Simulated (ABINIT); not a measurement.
# Converging GW for AgBr (Bromargyrite) in ABINIT, part 2 of 2

Wanted: a converged G0W0 gap of AgBr (Bromargyrite), or an estimate of the limit.

ABINIT 10.8.3; PBE and many-body steps on it, plane waves. Known limits of the many-body steps: not at the basis limit; d shell near the gap, gap tends to lie low; no spin-orbit coupling.

So far. Step 3 (Screening, 6×6×6 mesh, 51 bands, screening to 95.2 eV): Local fields lower ε∞ by 8 %. Step 4 (51 bands, 95.2 eV): The gap on the mesh goes from 0.68 eV to 1.58 eV, a correction of +0.91 eV.

## Step 6: 139 bands, 176.9 eV

This step: G0W0 on PBE, plane waves, norm-conserving pseudopotentials.

The input, run.abi:

```
acell 3*1.0 Angstrom
rprim 
  0.000000000000 2.887250000000 2.887250000000
  2.887250000000 0.000000000000 2.887250000000
  2.887250000000 2.887250000000 0.000000000000
ntypat 2
znucl 47 35
natom 2
typat 1 2
xred 
  0.000000000000 0.000000000000 0.000000000000
  0.500000000000 0.500000000000 0.500000000000
pp_dirpath "pseudos"
pseudos "Ag.upf, Br.upf"
ecut 37
ngkpt 6 6 6
nshiftk 1
shiftk 0 0 0
kptopt 1
chksymbreak 0
istwfk *1
occopt 1
irdwfk 1
optdriver 4
nband 139
gwcalctyp 0
ecutsigx 37
symsigma 1
nkptgw 2
kptgw 
  0.5000000000 0.0000000000 0.0000000000
  0.0000000000 0.0000000000 0.0000000000
bdgw 
  12 15
  11 17
ecuteps 6.5
irdscr 1
ppmodel 1
indata_prefix "in"
outdata_prefix "out"
tmpdata_prefix "tmp"
```

Launch:

```bash
OMP_NUM_THREADS=1 mpirun -n 8 abinit run.abi > log
```

The program printed:

```text
.Version 10.8.3 of ABINIT. v10.8.2 released Aug 2026.

 Symmetries : space group Fm -3 m (#225); Bravais cF (face-center cubic)
[... echo of the input left out ...]
== DATASET  1 ==================================================================
-   mpi_nproc: 8, omp_nthreads: 1 (-1 if OMP is not activated)

--- !DatasetInfo
iteration_state: {dtset: 1, }
dimensions: {natom: 2, nkpt: 16, mband: 139, nsppol: 1, nspinor: 1, nspden: 1, mpw: 3515, }
cutoff_energies: {ecut:  37.0, pawecutdg:  -1.0, }
electrons: {nelect:   2.60000000E+01, charge:   0.00000000E+00, occopt:   1.00000000E+00, tsmear:   1.00000000E-02, }

 SIGMA: Calculation of the GW corrections

 Based on a program developped by R.W. Godby, V. Olevano, G. Onida, and L. Reining.
 Incorporated in ABINIT by V. Olevano, G.-M. Rignanese, and M. Torrent.
.Using double precision arithmetic ; gwpc =  8

[... cell and pseudopotentials left out ...]
--------------------------------------------------------------------------------

 ==== K-mesh for the wavefunctions ====
 Number of points in the irreducible wedge :    16
[... list of points left out ...]
 Together with 48 symmetry operations and time-reversal symmetry
 yields   216 points in the full Brillouin Zone.

 ==== Q-mesh for screening function ====
 Number of points in the irreducible wedge :    16
[... list of points left out ...]
 Together with 48 symmetry operations and time-reversal symmetry
 yields   216 points in the full Brillouin Zone.

 vcoul_init : cutoff-mode = AUXILIARY_FUNCTION
 q-points for optical limit:   1
     1)      0.000010    0.000020    0.000030
 setmesh: FFT mesh size selected  =    45x   45x   45
          total number of points  =        91125

 Number of electrons calculated from density =   26.0000; Expected =   26.0000
[...]
number of omega for Sigma on real axis              0
 max omega for Sigma on real axis  [eV]           0.00
 zcut for avoiding poles [eV]                     0.10

 EPSILON^-1 parameters (SCR file):
 dimension of the eps^-1 matrix on file            259
 dimension of the eps^-1 matrix used               259
 number of plane-waves for wavefunctions          3479
 number of bands                                   139
 number of q-points in IBZ                          16
 number of frequencies                               2
 number of real frequencies                          1
 number of imag frequencies                          1

 matrix elements of self-energy operator (all in [eV])

 Perturbative Calculation

--- !SelfEnergy_ee
iteration_state: {dtset: 1, }
kpoint     : [   0.500,    0.000,    0.000, ]
spin       : 1
KS_gap     :    3.789
QP_gap     :    4.620
Delta_QP_KS:    0.830
data: !SigmaeeData |
     Band     E0 <VxcDFT>   SigX SigC(E0)      Z dSigC/dE  Sig(E)    E-E0       E
       12   4.662 -19.753 -24.007   3.307   0.797  -0.255 -20.507  -0.755   3.907
       13   4.662 -19.753 -24.007   3.307   0.797  -0.255 -20.507  -0.755   3.907
       14   8.451  -8.739  -4.786  -3.862   0.833  -0.201  -8.663   0.075   8.527
[...]
--- !SelfEnergy_ee
iteration_state: {dtset: 1, }
kpoint     : [   0.000,    0.000,    0.000, ]
spin       : 1
KS_gap     :    2.544
QP_gap     :    3.714
Delta_QP_KS:    1.170
data: !SigmaeeData |
     Band     E0 <VxcDFT>   SigX SigC(E0)      Z dSigC/dE  Sig(E)    E-E0       E
[...]
16  14.594 -11.302  -6.464  -4.345   0.819  -0.222 -10.899   0.403  14.997
       17  14.594 -11.302  -6.464  -4.345   0.819  -0.222 -10.899   0.403  14.997

== END DATASET(S) ==============================================================
================================================================================

 -outvars: echo values of variables after computation  --------
           etotal      0.0000000000E+00
            nband         139
             nkpt          16
          spgroup         225
 [... the other variables as echoed above ...]

 Calculation completed.
```

It took 15 s on 8 MPI ranks of Arm Neoverse V2, shared host; peak memory 2.6 GiB.

Numbers from this step:

| Quantity | Value |
| --- | --- |
| G0W0 gap on the points computed | 1.648 eV |
| starting gap on the mesh | 0.6764 eV |
| k of the valence top | 0.5, 0, 0 |
| k of the conduction bottom | 0, 0, 0 |
| Z at the valence top | 0.797 |
| Z at the conduction bottom | 0.827 |
| least direct G0W0 gap on the computed points | 3.715 eV |

Against G0W0 in ABINIT (6×6×6 mesh, 51 bands, screening to 95.2 eV, Godby-Needs plasmon pole), the gap moves by +0.063 eV.

## Step 7: Screening, 6×6×6 mesh, 322 bands, screening to 272.1 eV

This step: RPA screening on PBE, plane waves, norm-conserving pseudopotentials.

run.abi, as its differences from that of step 6:

```diff
@@ -23,17 +23,8 @@
 irdwfk 1
-optdriver 4
-nband 139
-gwcalctyp 0
-ecutsigx 37
-symsigma 1
-nkptgw 2
-kptgw 
-  0.5000000000 0.0000000000 0.0000000000
-  0.0000000000 0.0000000000 0.0000000000
-bdgw 
-  12 15
-  11 17
-ecuteps 6.5
-irdscr 1
-ppmodel 1
+optdriver 3
+nband 322
+ecuteps 10
+inclvkb 2
+awtr 1
+symchi 1
 indata_prefix "in"
```

The program printed:

```text
.Version 10.8.3 of ABINIT. v10.8.2 released Aug 2026.

 Symmetries : space group Fm -3 m (#225); Bravais cF (face-center cubic)
[... echo of the input left out ...]
== DATASET  1 ==================================================================
-   mpi_nproc: 8, omp_nthreads: 1 (-1 if OMP is not activated)

--- !DatasetInfo
iteration_state: {dtset: 1, }
dimensions: {natom: 2, nkpt: 16, mband: 322, nsppol: 1, nspinor: 1, nspden: 1, mpw: 3515, }
cutoff_energies: {ecut:  37.0, pawecutdg:  -1.0, }
[...]
--------------------------------------------------------------------------------
[... chi0 elements left out ...]
 For q-point:  0.000010 0.000020 0.000030
  dielectric constant =   5.9522
  dielectric constant without local fields =   6.4975

  Average fulfillment of the sum rule on Im[epsilon] for q-point    1 :     91.47  [%]
[... wings left out ...]
  q-point number  2        q = ( 0.166667, 0.000000, 0.000000) [r.l.u.]
--------------------------------------------------------------------------------
[... chi0 elements left out ...]
  Average fulfillment of the sum rule on Im[epsilon] for q-point    2 :     98.24  [%]

 [... 14 further q-points ...]
```

Run time: 11 min. Hardware: 8 MPI ranks; peak memory 5.2 GiB; 84 min of CPU time.

This step gave:

```
ε∞ with local fields, on this mesh, along the program's q direction : 5.952
the same without local fields                                       : 6.497
plasma frequency                                                    : 27.29 eV
plane waves in the screening matrix                                 : 531
```

## Step 8: 322 bands, 272.1 eV

This step: G0W0 on PBE, plane waves, norm-conserving pseudopotentials.

run.abi, as its differences from that of step 7:

```diff
@@ -23,8 +23,17 @@
 irdwfk 1
-optdriver 3
+optdriver 4
 nband 322
+gwcalctyp 0
+ecutsigx 37
+symsigma 1
+nkptgw 2
+kptgw 
+  0.5000000000 0.0000000000 0.0000000000
+  0.0000000000 0.0000000000 0.0000000000
+bdgw 
+  12 15
+  11 17
 ecuteps 10
-inclvkb 2
-awtr 1
-symchi 1
+irdscr 1
+ppmodel 1
 indata_prefix "in"
```

The program printed:

```text
.Version 10.8.3 of ABINIT. v10.8.2 released Aug 2026.

 Symmetries : space group Fm -3 m (#225); Bravais cF (face-center cubic)
[... echo of the input left out ...]
== DATASET  1 ==================================================================
-   mpi_nproc: 8, omp_nthreads: 1 (-1 if OMP is not activated)

--- !DatasetInfo
iteration_state: {dtset: 1, }
dimensions: {natom: 2, nkpt: 16, mband: 322, nsppol: 1, nspinor: 1, nspden: 1, mpw: 3515, }
cutoff_energies: {ecut:  37.0, pawecutdg:  -1.0, }
[...]
Band     E0 <VxcDFT>   SigX SigC(E0)      Z dSigC/dE  Sig(E)    E-E0       E
[...]
16  14.594 -11.302  -6.464  -4.471   0.816  -0.225 -11.003   0.299  14.893
       17  14.594 -11.302  -6.464  -4.471   0.816  -0.225 -11.003   0.299  14.893

== END DATASET(S) ==============================================================
================================================================================

 -outvars: echo values of variables after computation  --------
           etotal      0.0000000000E+00
            nband         322
             nkpt          16
          spgroup         225
 [... the other variables as echoed above ...]

 Calculation completed.
```

Elapsed: 1.8 min, on 8 MPI ranks; peak memory 6 GiB.

This step gave:

```
G0W0 gap on the points computed              : 1.762 eV
starting gap on the mesh                     : 0.6764 eV
k of the valence top                         : 0.5, 0, 0
k of the conduction bottom                   : 0, 0, 0
least direct G0W0 gap on the computed points : 3.813 eV
```

Against G0W0 in ABINIT (6×6×6 mesh, 139 bands, screening to 176.9 eV, Godby-Needs plasmon pole), the gap moves by +0.114 eV.

## Step 9: Side by side

Times are wall times on 8 MPI ranks of Arm Neoverse V2, shared host, good to a factor of about two. A run's time includes the screening step that it read.

| run | mesh | bands | screening cutoff (eV) | DFT gap (eV) | gap on the mesh (eV) | direct (eV) | ε∞ used | time |
| --- | --- | --- | --- | --- | --- | --- | --- | --- |
| 51 bands, 95.2 eV | 6×6×6 | 51 | 95.2 | 0.676 | 1.585 | 3.594 | 5.97 | 28 s |
| 139 bands, 176.9 eV | 6×6×6 | 139 | 176.9 | 0.676 | 1.648 | 3.715 | 5.96 | 2.3 min |
| 322 bands, 272.1 eV | 6×6×6 | 322 | 272.1 | 0.676 | 1.762 | 3.813 | 5.95 | 12 min |

## Step 10: Summary of results

```
51 bands, 95.2 eV   : 1.585 eV
139 bands, 176.9 eV : 1.648 eV
322 bands, 272.1 eV : 1.762 eV
known limits        : not at the basis limit; d shell near the gap, gap tends to lie low; no spin-orbit coupling
```

**Reading.** From the first rung to the last the gap moves by +0.18 eV for 27 times the time. The steps are not yet shrinking, so no limit is drawn. In the G0W0 runs levels were corrected at 2 k points alone, so a gap called «on the mesh» is the least over those, and an edge elsewhere would be missed. A d shell, filled or nearly so, lies near the gap. One-shot GW converges very slowly in bands there, not always from below, and on a semilocal start the gap tends to come out low; starts rich in exact exchange can overshoot instead. The many-body steps are scalar-relativistic: spin-orbit coupling is not in them.

[Paths, hosts, dates, memory and timing lines, banners, echoed tables and standing remarks are left out of the program output.]

[Logs are printed without paths, hosts, clocks, repeated set-up lines and the standing remarks that a program may print on its own settings, such as how far it seeks lower states.]

[Runs of the session that timed out or met a known fault of the program may be left out.]

[Hosts, paths, dates, database ids (printed as entryN), source tags and the programs' standing remarks are cut or masked in the printed files.]

[G0W0 gaps are taken among the corrected bands and points alone; a level outside them can change the order at an edge.]

[Where the unnamed code stands beside ABINIT at settings called matched, ABINIT's density can come from a denser mesh and the files from another edition; pairs whose starting gaps differed by over 0.03 eV were left out, so agreement reads better than it is.]
